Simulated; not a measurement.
**LiGaSi2O6 (C2/c): the host for defect calculations**

Before any defect goes in: LiGaSi2O6 (C2/c) at rest, and how it screens a charge.

Calculated with an electronic-structure code; plane-wave PAW DFT, PBEsol; relaxation of the host's cell and atoms; PAW set soft_1, in the first sound run; inputs show where later runs differ.

This is a report of a sequence of runs, with most program output left out.

### Step 1. The starting structure

Symmetry: C2/c, No. 15, monoclinic system. Conventional cell: a = 9.601 Å, b = 8.839 Å, c = 5.103 Å, α = 90.00°, β = 110.70°, γ = 90.00°. Nearest to Li lie 6 O at 2.08 to 2.55 Å. Nearest to Ga lie 6 O at 2.08 Å. Nearest to Si lie 4 O at 1.56 Å. O has 1 Si at 1.56 Å and 2 Ga at 2.08 Å and 1 Li at 2.08 Å nearest. Nearest to O lie 1 Si at 1.56 Å and 1 Ga at 2.08 Å and 1 Li at 2.08 Å. Nearest to O lie 2 Si at 1.56 Å and 1 Li at 2.55 Å. Farther neighbours and most contacts between anions are not listed.

### Step 2. Host cell relaxation

Lattice and positions are set free, within the symmetry that the program keeps.

cell/input.yaml

```yaml
crystal:
  lattice:
    - [4.8005, -4.4195, 0.0]
    - [4.8005, 4.4195, 0.0]
    - [-1.8037821, 0.0, 4.7735709]
  atoms:
    - { symbol: Li, position: [0.75, 0.25, 0.75] }
    - { symbol: Li, position: [0.25, 0.75, 0.25] }
    - { symbol: Ga, position: [0.08333, 0.91667, 0.75] }
    - { symbol: Ga, position: [0.91667, 0.08333, 0.25] }
    - { symbol: Si, position: [0.22467, 0.39133, 0.7886] }
    - { symbol: Si, position: [0.60867, 0.77533, 0.7114] }
    - { symbol: Si, position: [0.77533, 0.60867, 0.2114] }
    - { symbol: Si, position: [0.39133, 0.22467, 0.2886] }
    - { symbol: O, position: [0.05067, 0.21733, 0.6726] }
    - { symbol: O, position: [0.78267, 0.94933, 0.8274] }
    - { symbol: O, position: [0.94933, 0.78267, 0.3274] }
    - { symbol: O, position: [0.21733, 0.05067, 0.1726] }
    - { symbol: O, position: [0.116, 0.616, 0.8274] }
    - { symbol: O, position: [0.384, 0.884, 0.6726] }
    - { symbol: O, position: [0.884, 0.384, 0.1726] }
    - { symbol: O, position: [0.616, 0.116, 0.3274] }
    - { symbol: O, position: [0.3659, 0.3661, 0.5771] }
    - { symbol: O, position: [0.6339, 0.6341, 0.9229] }
    - { symbol: O, position: [0.6341, 0.6339, 0.4229] }
    - { symbol: O, position: [0.3661, 0.3659, 0.0771] }
basis:
  ecutwfc: 420
  xc_grid: 2
hamiltonian:
  xc: pbesol
  pseudopotentials: { kind: paw, paw: { folder: soft_1 }, xc_functional: pbe }
kpoints:
  mp_grid: { grid: [5, 5, 6] }
scf:
  occupations: { method: fixed }
  max_iter: 100
relax:
  f_tol: 0.005
  max_steps: 60
  cell: {}
output:
  forces: true
  stress: true
checkpoint:
  write: "../cell.run"
  compress: false
  write_wavefunctions: false
  write_every: 100000
```

Started as:

```console
> dft run input.yaml --threads 4 --pin off --max-ram 7536MiB --backend cpu --events-out ev --progress --plain --runs-dir out
```

Elapsed: 2.6 min, on 4 threads of Arm Neoverse V1, shared host; peak memory 1 GiB; 10 min of CPU time.

Step by step:

```
step  energy less that of the first step (eV)  largest force component (eV/Å)  pressure (GPa)  volume (Å³)
   1                                   0.0000                          5.1837           13.16       202.55
   2                                  -2.5543                          1.9661            7.81       200.58
   3                                  -3.3570                          0.4303            2.43       201.49
   4                                  -3.4013                          0.1717           -0.49       205.17
   5                                  -3.4102                          0.1020           -0.22       204.70
   6                                  -3.4148                          0.0720           -0.14       204.40
   7                                  -3.4163                          0.0283           -0.01       204.24
   8                                  -3.4163                          0.0241            0.00       204.27
   9                                  -3.4164                          0.0060            0.00       204.33
  10                                  -3.4166                          0.0027            0.01       204.28
  11                                  -3.4307                          0.0028            0.11       204.28
  12                                  -3.4305                          0.0160           -0.06       204.45
  13                                  -3.4308                          0.0087           -0.03       204.41
  14                                  -3.4309                          0.0017            0.00       204.37
 15*                                  -3.4312                          0.0017            0.00       204.37
```

Relaxation steps marked * repeat the geometry before them on a plane-wave basis chosen anew for their cell, so energy and pressure can jump there. The log counts 2 steps on a newly chosen plane-wave basis, not all of them marked here; energy and pressure can jump at such steps.

Forces are held to the 4 operations that the run works with; a distortion that breaks them can't arise in this run.

| cell as run | before | after | change |
| --- | --- | --- | --- |
| a (Å) | 6.525 | 6.438 | -1.3 % |
| b (Å) | 6.525 | 6.438 | -1.3 % |
| c (Å) | 5.103 | 5.287 | +3.6 % |
| α (°) | 105.07 | 104.96 | -0.1 % |
| β (°) | 105.07 | 104.96 | -0.1 % |
| γ (°) | 85.27 | 83.87 | -1.6 % |
| volume (Å³/atom) | 10.13 | 10.22 | +0.9 % |

The atoms that moved most (Å, as changes of fractional coordinates times the final cell):

| atom | dx | dy | dz | length |
| --- | --- | --- | --- | --- |
| O11 | 0.147 | -0.009 | 0.140 | 0.203 |
| O9 | -0.147 | 0.009 | -0.140 | 0.203 |
| O10 | 0.147 | 0.009 | 0.140 | 0.203 |
| O12 | -0.147 | -0.009 | -0.140 | 0.203 |
| O18 | 0.019 | 0.038 | 0.159 | 0.165 |
| O20 | -0.019 | -0.038 | -0.159 | 0.165 |
| O19 | 0.019 | -0.038 | 0.159 | 0.165 |
| O17 | -0.019 | 0.038 | -0.159 | 0.165 |

Numbers from this step:

```yaml
pressure: 0.002933 GPa
```

The relaxation ends with a largest force component of 0.0017 eV/Å and a pressure of 0.00 GPa.

### Step 3. Dielectric tensors of the host

The response to a uniform electric field gives the electronic dielectric tensor.

This step: plane-wave PAW DFPT, PBEsol; dielectric tensors, Born charges and zone-centre modes of the host; PAW set soft_1.

eps/input.yaml

```yaml
crystal:
  lattice:
    - [4.7895951555, -4.3025178047, -0.0173633051]
    - [4.7895951555, 4.3025178047, -0.0173633051]
    - [-1.8169505209, 0.0, 4.965310233]
  atoms:
    - { symbol: Li, position: [0.7425403102, 0.2574596898, 0.75] }
    - { symbol: Li, position: [0.2574596898, 0.7425403102, 0.25] }
    - { symbol: Ga, position: [0.0988729352, 0.9011270648, 0.75] }
    - { symbol: Ga, position: [0.9011270648, 0.0988729352, 0.25] }
    - { symbol: Si, position: [0.2058448509, 0.3885934284, 0.7607126793] }
    - { symbol: Si, position: [0.6114065716, 0.7941551491, 0.7392873207] }
    - { symbol: Si, position: [0.7941551491, 0.6114065716, 0.2392873207] }
    - { symbol: Si, position: [0.3885934284, 0.2058448509, 0.2607126793] }
    - { symbol: O, position: [0.0288660265, 0.1976664032, 0.6442663406] }
    - { symbol: O, position: [0.8023335968, 0.9711339735, 0.8557336594] }
    - { symbol: O, position: [0.9711339735, 0.8023335968, 0.3557336594] }
    - { symbol: O, position: [0.1976664032, 0.0288660265, 0.1442663406] }
    - { symbol: O, position: [0.1041576709, 0.6291215138, 0.831332665] }
    - { symbol: O, position: [0.3708784862, 0.8958423291, 0.668667335] }
    - { symbol: O, position: [0.8958423291, 0.3708784862, 0.168667335] }
    - { symbol: O, position: [0.6291215138, 0.1041576709, 0.331332665] }
    - { symbol: O, position: [0.3533201281, 0.3624352122, 0.5449514135] }
    - { symbol: O, position: [0.6375647878, 0.6466798719, 0.9550485865] }
    - { symbol: O, position: [0.6466798719, 0.6375647878, 0.4550485865] }
    - { symbol: O, position: [0.3624352122, 0.3533201281, 0.0449514135] }
basis:
  ecutwfc: 420
hamiltonian:
  xc: pbesol
  pseudopotentials: { kind: paw, paw: { folder: soft_1 }, xc_functional: pbe }
kpoints:
  mp_grid: { grid: [4, 4, 5] }
scf:
  occupations: { method: fixed }
  max_iter: 100
phonons:
  method: dfpt
  dielectric: true
  rigid_motions: translations
```

Wall time 13 min (4 threads); peak memory 3 GiB; 50 min of CPU time.

Electronic dielectric tensor:

```
 3.13  0.00 -0.02
 0.00  3.12  0.00
-0.02  0.00  3.16
```

Static dielectric tensor:

```
 8.12  0.00  0.84
 0.00 10.46  0.00
 0.84  0.00 10.00
```

The principal values of the electronic dielectric tensor are 3.12, 3.13 and 3.17. The principal values of the static dielectric tensor are 7.80, 10.33 and 10.46.

### Step 4. Primitive cell on a dense mesh

A dense mesh gives the host's converged energy, against which the supercell's sampling is tested.

This step: plane-wave PAW DFT, PBEsol; single point of the host's primitive cell on a dense mesh; PAW set soft_1.

dense/input.yaml, as its differences from eps/input.yaml of step 3:

```diff
@@ -28,2 +28,3 @@
   ecutwfc: 420
+  xc_grid: 2
 hamiltonian:
@@ -32,9 +33,5 @@
 kpoints:
-  mp_grid: { grid: [4, 4, 5] }
+  mp_grid: { grid: [5, 5, 6] }
 scf:
-  occupations: { method: fixed }
-  max_iter: 100
-phonons:
-  method: dfpt
-  dielectric: true
-  rigid_motions: translations
+  occupations: { method: fermi_dirac, width: 0.01 }
+  max_iter: 80
```

The job ended after 14 s (4 threads; peak memory 1 GiB; 56 s of CPU time).

### Step 5. Self-consistent run

This step: plane-wave PAW DFT, PBEsol; single point of the defect-free supercell, a test of its k-points; PAW set soft_1.

System of this step: LiGaSi2O6 (C2/c). The cell holds 80 atoms: 8 Li, 8 Ga, 16 Si and 48 O. Its edges and angles: a = 10.100 Å, b = 9.196 Å, c = 12.877 Å, α = 51.2°, β = 64.3°, γ = 83.6°.

pristine.sampling/input.yaml

```yaml
crystal:
  lattice:
    - [-1.8169505209, 8.6050356094, 4.965310233]
    - [7.7622397901, 0.0, 4.9305836228]
    - [9.5791903111, 8.6050356094, -0.0347266102]
  atoms:
    - { symbol: Li, position: [0.0037298449, 0.7462701551, 0.2537298449] }
    - { symbol: Li, position: [0.0037298449, 0.7462701551, 0.7537298449] }
    - { symbol: Li, position: [0.5037298449, 0.2462701551, 0.2537298449] }
    - { symbol: Li, position: [0.5037298449, 0.2462701551, 0.7537298449] }
    - { symbol: Li, position: [-0.0037298449, 0.2537298449, 0.2462701551] }
    - { symbol: Li, position: [-0.0037298449, 0.2537298449, 0.7462701551] }
    - { symbol: Li, position: [0.4962701551, 0.7537298449, 0.2462701551] }
    - { symbol: Li, position: [0.4962701551, 0.7537298449, 0.7462701551] }
[... 68 atom lines left out ...]
    - { symbol: O, position: [0.3412581007, 0.7036933128, 0.1541843573] }
    - { symbol: O, position: [0.3412581007, 0.7036933128, 0.6541843573] }
    - { symbol: O, position: [0.8412581007, 0.2036933128, 0.1541843573] }
    - { symbol: O, position: [0.8412581007, 0.2036933128, 0.6541843573] }
basis:
  ecutwfc: 420
  xc_grid: 2
hamiltonian:
  xc: pbesol
  pseudopotentials: { kind: paw, paw: { folder: soft_1 }, xc_functional: pbe }
kpoints:
  mp_grid: { grid: [1, 1, 1], shift: [0.25, 0.25, 0.25] }
scf:
  occupations: { method: fermi_dirac, width: 0.01 }
  max_iter: 80
```

Elapsed: 7.6 s, on 4 threads; peak memory 1.7 GiB; 28 s of CPU time.

Numbers from this step:

```
energy over dense mesh : 4.10e-4 eV/atom
```

### Step 6. Defect free supercell relaxed from its symmetric sites

This cell, the one that will hold the defects, is built from the relaxed host. Its coarser k-points can move the atoms a little, so it is relaxed from the symmetric sites, as the reference for the test of stability.

This step: plane-wave PAW DFT, PBEsol; relaxation of the defect-free supercell from its symmetric sites; PAW set soft_1.

pristine.symmetric/input.yaml, as its differences from pristine.sampling/input.yaml of step 5:

```diff
@@ -97 +97,12 @@
   max_iter: 80
+output:
+  forces: true
+relax:
+  f_tol: 0.01
+  max_steps: 60
+  escape_saddle: false
+checkpoint:
+  write: "../pristine.symmetric.run"
+  compress: false
+  write_wavefunctions: false
+  write_every: 100000
```

Wall time 13 s (4 threads); peak memory 1.7 GiB.

No atom moved by 0.005 Å in the relaxation.

### Step 7. Defect free supercell relaxed from displaced atoms

This step: plane-wave PAW DFT, PBEsol; relaxation of the defect-free supercell from random displacements, a test of the host's stability; PAW set soft_1.

pristine.rattled/input.yaml, as its differences from pristine.symmetric/input.yaml of step 6:

```diff
@@ -101,6 +101,6 @@
   f_tol: 0.01
-  max_steps: 60
-  escape_saddle: false
+  max_steps: 120
+  random_displacement: { amplitude: 0.08, seed: 9410 }
 checkpoint:
-  write: "../pristine.symmetric.run"
+  write: "../pristine.rattled.run"
   compress: false
```

Wall time 2 min (4 threads); peak memory 1.7 GiB.

Step by step:

| step | energy less that of the first step (eV) | largest force component (eV/Å) |
| --- | --- | --- |
| 1 | 0.0000 | 6.8052 |
| 2 | -3.8911 | 4.0755 |
| 3 | -6.0786 | 0.4280 |
| 4 | -6.2847 | 0.1043 |
| 5 | -6.3078 | 0.0811 |
| 6 | -6.3229 | 0.0615 |
| 7 | -6.3572 | 0.0917 |
| 8 | -6.3647 | 0.0532 |
| 9 | -6.3657 | 0.0037 |
| 10 | -6.3657 | 0.0037 |

The atoms that moved most (Å, from the sites as typed, ahead of the random displacement, the mean shift of all atoms taken out):

```csv
atom,dx,dy,dz,length
O78,0.044,-0.207,-0.187,0.282
O79,0.044,-0.207,-0.187,0.282
O72,-0.044,0.207,0.187,0.282
O69,-0.044,0.206,0.187,0.282
O76,-0.044,-0.206,0.187,0.282
O73,-0.044,-0.206,0.187,0.282
O66,0.044,0.206,-0.187,0.282
O67,0.044,0.206,-0.187,0.282
```

The relaxation ends 80 meV an atom lower than the displaced start, with a largest force component of 0.0037 eV/Å.

### Step 8. Results

- primitive cell vectors, lengths: 6.438, 6.438, 5.287 Å
- electronic dielectric constant: principal values (3.12, 3.13, 3.17)
- static dielectric constant: principal values (7.80, 10.33, 10.46)
- gap on the k-mesh of the response run (PBEsol): 4.49 eV
- supercell relaxed in its symmetry less the displaced and relaxed one: 0.068 eV
- energy an atom at one point at (¼, ¼, ¼) less that on the dense mesh: 0.000 eV

**Reading.** Step 7: The energy fell by 6.366 eV from the randomly displaced start; against the sites as typed, O78 ends farthest off, by 0.28 Å, once the mean shift is taken out. The symmetric structure is not the lowest in this supercell: displaced atoms fall into a lower one. The k-mesh can miss the band edges, so this gap is an upper bound at this level. All at zero temperature.

[Logs are printed without paths, hosts, clocks, repeated set-up lines and the standing remarks that a program may print on its own settings, such as how far it seeks lower states.]

[Hosts, paths, dates, database ids (printed as entryN), source tags and the programs' standing remarks are cut or masked in the printed files.]

[Runs of the host that timed out are not shown.]

[For some hosts the program warned that the k-mesh of the response run may be too coarse for force constants and the static dielectric constant; such warnings are not always shown.]
